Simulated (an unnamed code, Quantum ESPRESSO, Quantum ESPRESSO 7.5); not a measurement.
# Zr(0001), 4 layers: capacitance across a vacuum gap

Aim: potential against charge for Zr(0001), 4 layers facing a metal electrode, and the capacitance that follows.

Program: Quantum ESPRESSO 7.5. Level of theory: plane-wave DFT, PBE, GBRV ultrasoft pseudopotentials (geometry by the unnamed code with PAW datasets; geometry under PBE). Results are calculated unless marked as measured.

Experimental background.

“Anisotropic work function of elemental crystals” (2019, arxiv:1902.07811) quotes from earlier work for Zr (polycrystalline sample, no single face): work function, loosely compared (polycrystalline sample, no single face) 4.05 eV.

### Step 1. The structure

The cell holds 4 atoms: 4 Zr. Cell: a = 3.230 Å, b = 3.230 Å, c = 22.718 Å, α = 90.0°, β = 90.0°, γ = 60.0°. It derives from Zr. Vacuum lies along c.

### Step 2. Relaxation with the unnamed code

The geometry comes first, from a plane-wave PAW code, so that the later runs on this slab share one structure.

File input.yaml:

```yaml
crystal:
  lattice:
    - [3.23, 0.0, 0.0]
    - [1.615, 2.7972620542, 0.0]
    - [0.0, 0.0, 22.718085]
  atoms:
    - { symbol: Zr, position: [0.6666666667, 0.6666666667, 0.3301334598] }
    - { symbol: Zr, position: [0.0, 0.0, 0.4433778199] }
    - { symbol: Zr, position: [0.6666666667, 0.6666666667, 0.5566221801] }
    - { symbol: Zr, position: [0.0, 0.0, 0.6698665402] }
kpoints:
  mp_grid: { grid: [12, 12, 1] }
hamiltonian:
  xc: pbe
scf:
  occupations: { method: fermi_dirac, width: 0.1 }
  convergence: { dr2_threshold: 1.0e-08 }
efield:
  axis: 3
  dipole_correction: true
  ramp_position: 0.97
  ramp_width: 0.04
relax:
  f_tol: 0.01
  constraints: [{ sites: [0, 1] }]
output:
  write_potential: true
  write_density: true
  volumetric_format: npy
```

Run with:

```bash
$ dft run input.yaml --threads 4 --pin off --max-ram 8192MiB --backend cpu --events-out ev --progress --plain --runs-dir out
```

Numbers of over 12 decimals in the logs are rounded to 6 here.

The program printed:

```text
Engine: dft, aarch64-unknown-linux-gnu
Pseudopotentials: kind: paw
Pseudopotential: Zr, paw, valence charge 12, recommended cutoff 420 eV (normal), Zr.paw
Functional definition: PBE
  parameter kappa = 0.804
  parameter beta = 0.066725
  exchange = pbe_x(kappa = kappa, mu = beta*pi^2/3)
  correlation = pbe_c(beta = beta)
Crystal: 4 atoms, lattice volume = 205.261 Å³
Basis set: ecut = 420 eV, 4107 PW (Γ), exchange–correlation on 48×48×320 points (8 copies of the dense FFT grid, shifted against one another)
Bands: 29, of which v1, the nominal top of the filled ones, is band 24 counted from 1 (23 counted from 0)
Symmetry: 6 space group operations
k-points: 19 of 144 (time reversal used)
Non-local potential: Zr, projectors of the file, l = 0: 3, l = 1: 2, l = 2: 2, l = 3: 2
PAW form: soft (Blöchl's): semilocal exchange-correlation on the pseudo side does not see the compensation charge
PAW one-centre angular grid: Zr, 590 points (default); XC on 64 Gauss nodes
Initial density: superposition of atomic densities (neutral atoms: chi_scale 0, normalization atom), corrected by the library's trained network
Initial wavefunctions: pseudopotential atomic-orbital guess
Functional: x = pbe(κ = 0.804, μ = 0.219515), c = pbe(β = 0.066725)
SCF iter   1: F=—  HF=-16733.558052 eV  |F-HF|=—  |Δ(HF+E_count)|=         —  Δρ=4.75e-3  dr2=5.50e-1  ethr=1.77e-3  p=-0.002 e·Å  D=-1.73e-3 V/Å  ΔV_dip=0.04 eV  dr2_dipole=9.77e-3  V_vac-E_F(+/−)=4.16/4.12 eV  ⟨swp⟩=5.1  Hψ=5193  notcnv=0
efield: sawtooth ramp at fractional position 0.9700 (set: `efield.ramp_position`, or a place that a band, a saddle search or an elastic batch's reference lends), width 0.0400; the density the first Hamiltonian is built on has a dipole p = -0.002 e·Å; the dipole correction subtracts the counter field D = -1.73e-3 V/Å, which shifts the + side's vacuum level by +0.04 eV against the − side's; the planar-averaged density in the ramp window peaks in size at 7.4e-5 e/Å³
automatic band count: the SCF goes on with 34 bands, as 29 were too few: the levels above may hold too much charge
preconditioner: auto → LDOS  [metal: Δε(μ)=0.039 eV  Ē_g=3.166 eV  σ=0.100 eV  W_gap=0.10  n_scr=14 (ndim 8)  ℏωp=10.4 eV  f_vac=0.462  D(μ)=7.16/eV (n_scr^D=72)  β→1.0]
SCF iter   2: F=—  HF=-16733.547552 eV  |F-HF|=—  |Δ(HF+E_count)|=   1.05e-2  Δρ=1.15e-3  dr2=7.82e-3  ethr=1.15e-3  p=-0.000 e·Å  D=-1.57e-4 V/Å  ΔV_dip=0.00 eV  dr2_dipole=8.38e-5  V_vac-E_F(+/−)=4.16/4.15 eV  ⟨swp⟩=1.4  Hψ=809  notcnv=0
SCF iter   3: F=—  HF=-16733.547989 eV  |F-HF|=—  |Δ(HF+E_count)|=   4.37e-4  Δρ=4.49e-4  dr2=2.50e-3  ethr=1.63e-5  p=-0.000 e·Å  D=-7.79e-5 V/Å  ΔV_dip=0.00 eV  dr2_dipole=5.87e-6  V_vac-E_F(+/−)=4.18/4.17 eV  ⟨swp⟩=2.8  Hψ=1032  notcnv=0
SCF iter   4: F=—  HF=-16733.547993 eV  |F-HF|=—  |Δ(HF+E_count)|=   3.58e-6  Δρ=1.60e-4  dr2=1.72e-4  ethr=5.20e-6  p=-0.000 e·Å  D=-3.03e-5 V/Å  ΔV_dip=0.00 eV  dr2_dipole=7.61e-9  V_vac-E_F(+/−)=4.17/4.17 eV  ⟨swp⟩=1.4  Hψ=772  notcnv=0
SCF iter   5: F=—  HF=-16733.548006 eV  |F-HF|=—  |Δ(HF+E_count)|=   1.31e-5  Δρ=5.32e-5  dr2=9.16e-6  ethr=3.59e-7  p=-0.000 e·Å  D=-1.20e-5 V/Å  ΔV_dip=0.00 eV  dr2_dipole=1.19e-8  V_vac-E_F(+/−)=4.18/4.18 eV  ⟨swp⟩=2.0  Hψ=837  notcnv=0
SCF iter   6: F=—  HF=-16733.547883 eV  |F-HF|=—  |Δ(HF+E_count)|=   1.23e-4  Δρ=1.81e-5  dr2=1.44e-6  ethr=1.91e-8  p=-0.000 e·Å  D=-1.73e-6 V/Å  ΔV_dip=0.00 eV  dr2_dipole=4.84e-9  V_vac-E_F(+/−)=4.18/4.18 eV  ⟨swp⟩=2.2  Hψ=993  notcnv=0
SCF iter   7: F=—  HF=-16733.547883 eV  |F-HF|=—  |Δ(HF+E_count)|=   5.96e-7  Δρ=5.99e-6  dr2=1.18e-7  ethr=3.00e-9  p=0.000 e·Å  D=2.33e-6 V/Å  ΔV_dip=-0.00 eV  dr2_dipole=6.64e-11  V_vac-E_F(+/−)=4.18/4.18 eV  ⟨swp⟩=2.0  Hψ=900  notcnv=0
SCF iter   8: F=-16733.547884 eV  HF=-16733.547884 eV  |F-HF|=1.75e-8  |Δ(HF+E_count)|=   4.36e-8  Δρ=1.71e-6  dr2=6.58e-9  ethr=2.08e-11  p=0.000 e·Å  D=3.51e-6 V/Å  ΔV_dip=-0.00 eV  dr2_dipole=2.37e-10  V_vac-E_F(+/−)=4.18/4.18 eV  ⟨swp⟩=9.7  Hψ=4276  notcnv=0
SCF 1 converged in 8 iterations: F = -16733.547884 eV  dr2 = 6.58e-9
  greatest PAW one-centre occupation: 0.996 electrons in one spin orbital (limit 2), on the Zr atom at site 3 (counted from 0), in its partial waves of l = 0
relax step   1: F+E_penalty+E_count = -16733.54788355 eV  Δ(F+E_penalty+E_count) = +0.000e0 eV  max|allowed force component| = 6.085e-1 eV/Å  Δτ_max = 0.0000 Å  (8 SCF iters, accepted)
Bands: 34, of which v1, the nominal top of the filled ones, is band 24 counted from 1 (23 counted from 0)
Initial density: handed on by an earlier stage of this run
Initial wavefunctions: those handed on with the density
SCF iter   1: F=—  HF=-16733.681802 eV  |F-HF|=—  |Δ(HF+E_count)|=         —  Δρ=8.68e-3  dr2=2.88e0  ethr=3.10e-3  p=0.000 e·Å  D=3.24e-6 V/Å  ΔV_dip=-0.00 eV  dr2_dipole=5.62e-1  V_vac-E_F(+/−)=4.17/4.17 eV  ⟨swp⟩=3.8  Hψ=1609  notcnv=1
efield: sawtooth ramp at fractional position 0.9700 (set: `efield.ramp_position`, or a place that a band, a saddle search or an elastic batch's reference lends), width 0.0400; the density the first Hamiltonian is built on has a dipole p = 0.000 e·Å; the dipole correction subtracts the counter field D = 3.24e-6 V/Å, which shifts the + side's vacuum level by -0.00 eV against the − side's; the planar-averaged density in the ramp window peaks in size at 4.2e-6 e/Å³
preconditioner: auto → LDOS  [metal: Δε(μ)=0.013 eV  Ē_g=3.209 eV  σ=0.100 eV  W_gap=0.03  n_scr=14 (ndim 8)  ℏωp=10.4 eV  f_vac=0.467  D(μ)=6.60/eV (n_scr^D=58)  β→1.0]
SCF iter   2: F=—  HF=-16733.582892 eV  |F-HF|=—  |Δ(HF+E_count)|=   9.89e-2  Δρ=4.02e-3  dr2=1.40e-1  ethr=3.10e-3  p=0.006 e·Å  D=5.03e-3 V/Å  ΔV_dip=-0.11 eV  dr2_dipole=8.04e-3  V_vac-E_F(+/−)=4.08/4.19 eV  ⟨swp⟩=2.0  Hψ=966  notcnv=0
SCF iter   3: F=—  HF=-16733.574828 eV  |F-HF|=—  |Δ(HF+E_count)|=   8.06e-3  Δρ=1.78e-3  dr2=3.09e-2  ethr=2.92e-4  p=0.002 e·Å  D=2.17e-3 V/Å  ΔV_dip=-0.05 eV  dr2_dipole=1.67e-3  V_vac-E_F(+/−)=4.14/4.19 eV  ⟨swp⟩=2.1  Hψ=1101  notcnv=0
SCF iter   4: F=—  HF=-16733.570438 eV  |F-HF|=—  |Δ(HF+E_count)|=   4.39e-3  Δρ=3.34e-4  dr2=1.48e-3  ethr=6.44e-5  p=0.003 e·Å  D=2.64e-3 V/Å  ΔV_dip=-0.06 eV  dr2_dipole=7.19e-4  V_vac-E_F(+/−)=4.12/4.18 eV  ⟨swp⟩=2.1  Hψ=839  notcnv=0
SCF iter   5: F=—  HF=-16733.570474 eV  |F-HF|=—  |Δ(HF+E_count)|=   3.57e-5  Δρ=9.15e-5  dr2=4.20e-5  ethr=3.08e-6  p=0.003 e·Å  D=2.52e-3 V/Å  ΔV_dip=-0.06 eV  dr2_dipole=3.86e-7  V_vac-E_F(+/−)=4.13/4.18 eV  ⟨swp⟩=2.0  Hψ=862  notcnv=0
[...]
SCF iter   3: F=—  HF=-16733.587700 eV  |F-HF|=—  |Δ(HF+E_count)|=   6.62e-4  Δρ=9.73e-4  dr2=7.94e-3  ethr=4.00e-5  p=0.002 e·Å  D=1.41e-3 V/Å  ΔV_dip=-0.03 eV  dr2_dipole=1.66e-4  V_vac-E_F(+/−)=4.15/4.18 eV  ⟨swp⟩=2.1  Hψ=1092  notcnv=0
SCF iter   4: F=—  HF=-16733.586431 eV  |F-HF|=—  |Δ(HF+E_count)|=   1.27e-3  Δρ=2.86e-4  dr2=8.25e-4  ethr=1.65e-5  p=0.001 e·Å  D=9.31e-4 V/Å  ΔV_dip=-0.02 eV  dr2_dipole=2.59e-5  V_vac-E_F(+/−)=4.16/4.18 eV  ⟨swp⟩=2.3  Hψ=863  notcnv=0
SCF iter   5: F=—  HF=-16733.586331 eV  |F-HF|=—  |Δ(HF+E_count)|=   9.97e-5  Δρ=8.14e-5  dr2=4.91e-5  ethr=1.72e-6  p=0.001 e·Å  D=5.89e-4 V/Å  ΔV_dip=-0.01 eV  dr2_dipole=2.66e-7  V_vac-E_F(+/−)=4.17/4.18 eV  ⟨swp⟩=2.2  Hψ=851  notcnv=0
SCF iter   6: F=—  HF=-16733.586314 eV  |F-HF|=—  |Δ(HF+E_count)|=   1.71e-5  Δρ=1.57e-5  dr2=1.88e-6  ethr=1.02e-7  p=0.001 e·Å  D=5.05e-4 V/Å  ΔV_dip=-0.01 eV  dr2_dipole=1.19e-8  V_vac-E_F(+/−)=4.17/4.18 eV  ⟨swp⟩=2.4  Hψ=961  notcnv=0
SCF iter   7: F=—  HF=-16733.586197 eV  |F-HF|=—  |Δ(HF+E_count)|=   1.16e-4  Δρ=3.75e-6  dr2=8.49e-8  ethr=3.92e-9  p=0.001 e·Å  D=4.69e-4 V/Å  ΔV_dip=-0.01 eV  dr2_dipole=2.54e-8  V_vac-E_F(+/−)=4.17/4.18 eV  ⟨swp⟩=2.4  Hψ=1016  notcnv=0
SCF iter   8: F=-16733.586197 eV  HF=-16733.586197 eV  |F-HF|=4.90e-9  |Δ(HF+E_count)|=   1.36e-8  Δρ=1.23e-6  dr2=9.47e-9  ethr=2.08e-11  p=0.001 e·Å  D=4.64e-4 V/Å  ΔV_dip=-0.01 eV  dr2_dipole=4.51e-10  V_vac-E_F(+/−)=4.17/4.18 eV  ⟨swp⟩=9.6  Hψ=4236  notcnv=0
SCF 3 converged in 8 iterations: F = -16733.586197 eV  dr2 = 9.47e-9
relax step   3: F+E_penalty+E_count = -16733.58619742 eV  Δ(F+E_penalty+E_count) = -1.585e-2 eV  max|allowed force component| = 5.320e-2 eV/Å  Δτ_max = 0.0631 Å  (8 SCF iters, accepted)
[...]
relax step   4: F+E_penalty+E_count = -16733.58643179 eV  Δ(F+E_penalty+E_count) = -2.344e-4 eV  max|allowed force component| = 3.052e-2 eV/Å  Δτ_max = 0.0111 Å  (7 SCF iters, accepted)
SCF iter   1: F=—  HF=-16733.587040 eV  |F-HF|=—  |Δ(HF+E_count)|=         —  Δρ=6.38e-4  dr2=1.92e-2  ethr=2.97e-4  p=0.001 e·Å  D=7.07e-4 V/Å  ΔV_dip=-0.02 eV  dr2_dipole=4.99e-3  V_vac-E_F(+/−)=4.16/4.18 eV  ⟨swp⟩=2.0  Hψ=1021  notcnv=0
efield: sawtooth ramp at fractional position 0.9700 (set: `efield.ramp_position`, or a place that a band, a saddle search or an elastic batch's reference lends), width 0.0400; the density the first Hamiltonian is built on has a dipole p = 0.001 e·Å; the dipole correction subtracts the counter field D = 7.07e-4 V/Å, which shifts the + side's vacuum level by -0.02 eV against the − side's; the planar-averaged density in the ramp window peaks in size at 3.8e-6 e/Å³
preconditioner: auto → LDOS  [metal: Δε(μ)=0.009 eV  Ē_g=3.183 eV  σ=0.100 eV  W_gap=0.02  n_scr=14 (ndim 8)  ℏωp=10.4 eV  f_vac=0.466  D(μ)=6.83/eV (n_scr^D=58)  β→1.0]
SCF iter   2: F=—  HF=-16733.586680 eV  |F-HF|=—  |Δ(HF+E_count)|=   3.60e-4  Δρ=1.53e-4  dr2=2.46e-4  ethr=4.01e-5  p=0.001 e·Å  D=9.69e-4 V/Å  ΔV_dip=-0.02 eV  dr2_dipole=3.93e-7  V_vac-E_F(+/−)=4.16/4.18 eV  ⟨swp⟩=1.0  Hψ=798  notcnv=0
SCF iter   3: F=—  HF=-16733.586683 eV  |F-HF|=—  |Δ(HF+E_count)|=   3.05e-6  Δρ=6.55e-5  dr2=4.38e-5  ethr=5.12e-7  p=0.001 e·Å  D=7.83e-4 V/Å  ΔV_dip=-0.02 eV  dr2_dipole=1.67e-6  V_vac-E_F(+/−)=4.16/4.18 eV  ⟨swp⟩=2.2  Hψ=839  notcnv=0
SCF iter   4: F=—  HF=-16733.586671 eV  |F-HF|=—  |Δ(HF+E_count)|=   1.24e-5  Δρ=1.79e-5  dr2=3.76e-6  ethr=9.13e-8  p=0.001 e·Å  D=7.40e-4 V/Å  ΔV_dip=-0.02 eV  dr2_dipole=2.33e-7  V_vac-E_F(+/−)=4.16/4.18 eV  ⟨swp⟩=2.2  Hψ=919  notcnv=0
SCF iter   5: F=—  HF=-16733.586551 eV  |F-HF|=—  |Δ(HF+E_count)|=   1.19e-4  Δρ=5.95e-6  dr2=3.57e-7  ethr=7.83e-9  p=0.001 e·Å  D=6.98e-4 V/Å  ΔV_dip=-0.02 eV  dr2_dipole=6.01e-9  V_vac-E_F(+/−)=4.16/4.18 eV  ⟨swp⟩=2.7  Hψ=995  notcnv=0
SCF iter   6: F=—  HF=-16733.586551 eV  |F-HF|=—  |Δ(HF+E_count)|=   3.91e-8  Δρ=2.08e-6  dr2=3.50e-8  ethr=7.45e-10  p=0.001 e·Å  D=6.61e-4 V/Å  ΔV_dip=-0.02 eV  dr2_dipole=2.92e-10  V_vac-E_F(+/−)=4.16/4.18 eV  ⟨swp⟩=2.4  Hψ=852  notcnv=0
SCF iter   7: F=-16733.586551 eV  HF=-16733.586551 eV  |F-HF|=4.22e-9  |Δ(HF+E_count)|=   5.48e-9  Δρ=1.03e-6  dr2=6.29e-9  ethr=2.08e-11  p=0.001 e·Å  D=6.38e-4 V/Å  ΔV_dip=-0.01 eV  dr2_dipole=7.37e-12  V_vac-E_F(+/−)=4.17/4.18 eV  ⟨swp⟩=9.0  Hψ=4033  notcnv=0
SCF 5 converged in 7 iterations: F = -16733.586551 eV  dr2 = 6.29e-9
relax step   5: F+E_penalty+E_count = -16733.58655146 eV  Δ(F+E_penalty+E_count) = -1.197e-4 eV  max|allowed force component| = 5.287e-4 eV/Å  Δτ_max = 0.0097 Å  (7 SCF iters, accepted)
NSCF: frozen V_eff on 19 k-points
the band table was solved once a step of the walk had ended and its energy, with any forces and stress, was formed, with the checks that follow a solve (2912 applications of the Hamiltonian). They found nothing against the state; the energy, forces and stress were not computed again (output.eigenvalues in the input reference)
WARN: The output density's exchange-correlation potential varies sharply where the density is thin. Do not read a vacuum level from v_tot or v_xc, or from such a field of the output density. On a cell that repeats whose density bears no net charge and no dipole along the vacuum's axis use v_es (v_loc + v_h of the components); under efield.dipole_correction with no amplitude use v_es + v_field, which holds any externa [...]
SCF converged after 7 iterations
Free energy (F): -16733.586551 eV
Harris-Foulkes:  -16733.586551 eV  (|F-HF|=4.22e-9)
Internal energy: -16733.365803 eV  (E = F + TS)
E sigma→0 (E₀):  -16733.476177 eV
Entropy (-TS):   -0.220749 eV (-55.187 meV/atom)
Fermi energy:    4.197713 eV
Dipole field:    D = 0.000641 V/Å  (p = 0.000727 e·Å, saw-weighted, corrected)
Work function:   Φ+ = 4.1655 eV   Φ− = 4.1801 eV
Levels:          The Fermi level and band energies are counted from a zero that moves with the ramp; work functions are not
--- Per-component energies (eV) ---
  E_band       = -856.929709
  E_kinetic    = 1325.998690
  E_local      = -29540.861956  (includes V_loc(G=0)·N_el)
  E_nonlocal   = 323.578711
  E_hartree    = 14057.711403
  E_xc         = -642.829950
  E_vxc        = -758.596863  (∫ρ·V_xc dr)
  E_paw        = -11816.668006  (= ΣΔE_a)
  E_vpaw       = -322.475041  (= ΣTr[D̂ρ^β])
  E_aug_tail   = 0.000098  (compensation charges beyond the density's cutoff)
  E_efield     = 0.000000  (sawtooth field / dipole correction)
  E_vefield    = -0.007488  (∫n·V_field dr)
  E_ewald      = 9559.705207
  E_smearing   = -0.220749  (= −TS)
  E_closure    = -0.000000  (closes the sum)
  Σ components = -16733.586551   (vs F -16733.586551, Δ=0.00e0)
--- Forces (eV/Å), atoms counted from 1 ---
  atom   1  Zr     0.00000000    -0.00000000     0.44933493
  atom   2  Zr    -0.00000000     0.00000000    -0.45028030
  atom   3  Zr    -0.00000000    -0.00000000     0.00052866
  atom   4  Zr     0.00000000     0.00000000     0.00041837
  max |Σ_I F_I| component: 1.67e-6 eV/Å
--- Band table (eV; the first three rows and the last of 19) ---
  k-point 0: bands = [... 20 lower, 3.9511, 4.2513, 4.7651, 4.8342, 4.9708, 4.9708, 5.0628, 5.0628, ... 6 higher]
  k-point 1: bands = [... 20 lower, 3.8559, 4.2329, 4.5398, 4.5958, 4.8299, 4.9539, 5.1180, 5.1857, ... 6 higher]
  k-point 2: bands = [... 20 lower, 3.5507, 3.8956, 4.0570, 4.3312, 4.4787, 4.6270, 5.0219, 5.2551, ... 6 higher]
  k-point 18: bands = [... 20 lower, 3.1562, 3.3800, 3.4492, 4.2443, 4.2565, 4.3097, 4.3619, 4.4715, ... 6 higher]
--- Relaxed structure (5 steps of the walk, 5 accepted, 0 SCFs on fresh bases) ---
  F+E_penalty+E_count = -16733.58655146 eV   max|allowed force component| = 5.287e-4 eV/Å
  atoms:
    - { symbol: Zr, position: [0.666667, 0.666667, 0.3301334598] }
    - { symbol: Zr, position: [0.0, 0.0, 0.443378] }
    - { symbol: Zr, position: [0.666667, 0.666667, 0.560938] }
    - { symbol: Zr, position: [-1.925745129250369e-18, 0, 0.668387] }
```

Wall time 13 s (4 threads of Arm Neoverse V2, shared host); peak memory 0.52 GiB; 44 s of CPU time.

The steps of the relaxation:

| step | energy less that of the first step (eV) | largest force component (eV/Å) |
| --- | --- | --- |
| 1 | 0.0000 | 0.6085 |
| 2 | -0.0225 | 0.4689 |
| 3 | -0.0383 | 0.0532 |
| 4 | -0.0385 | 0.0305 |
| 5 | -0.0387 | 0.0005 |

The atoms that moved most (Å):

| atom | dx | dy | dz | length |
| --- | --- | --- | --- | --- |
| Zr3 | 0.000 | 0.000 | 0.098 | 0.098 |
| Zr4 | 0.000 | 0.000 | -0.034 | 0.034 |

The relaxation lowers the energy by 10 meV an atom. Held were the atoms numbered 1 and 2; the forces quoted are those on the free ones.

Numbers from this step:

| Property | Result |
| --- | --- |
| free energy | -16733.5866 eV |
| energy at zero smearing | -16733.4762 eV |
| smearing term TS | 0.2207 eV |
| Fermi energy | 4.198 eV |
| symmetry operations | 6 |
| work function of the upper face | 4.165 eV |
| work function of the lower face | 4.180 eV |
| dipole along the normal | 7.27e-4 e·Å |

(Continued in part 2 of 6.)

[Logs are printed without paths, hosts, clocks, repeated set-up lines and the standing remarks that a program may print on its own settings, such as how far it seeks lower states.]

[Hosts, paths, dates, database ids (printed as entryN), source tags and the programs' standing remarks are cut or masked in the printed files.]

[Maps of the electrostatic potential energy from the unnamed code leave out the sawtooth potential of an applied field or a dipole correction, so their vacuum need not be flat; planar profiles and work functions include it.]
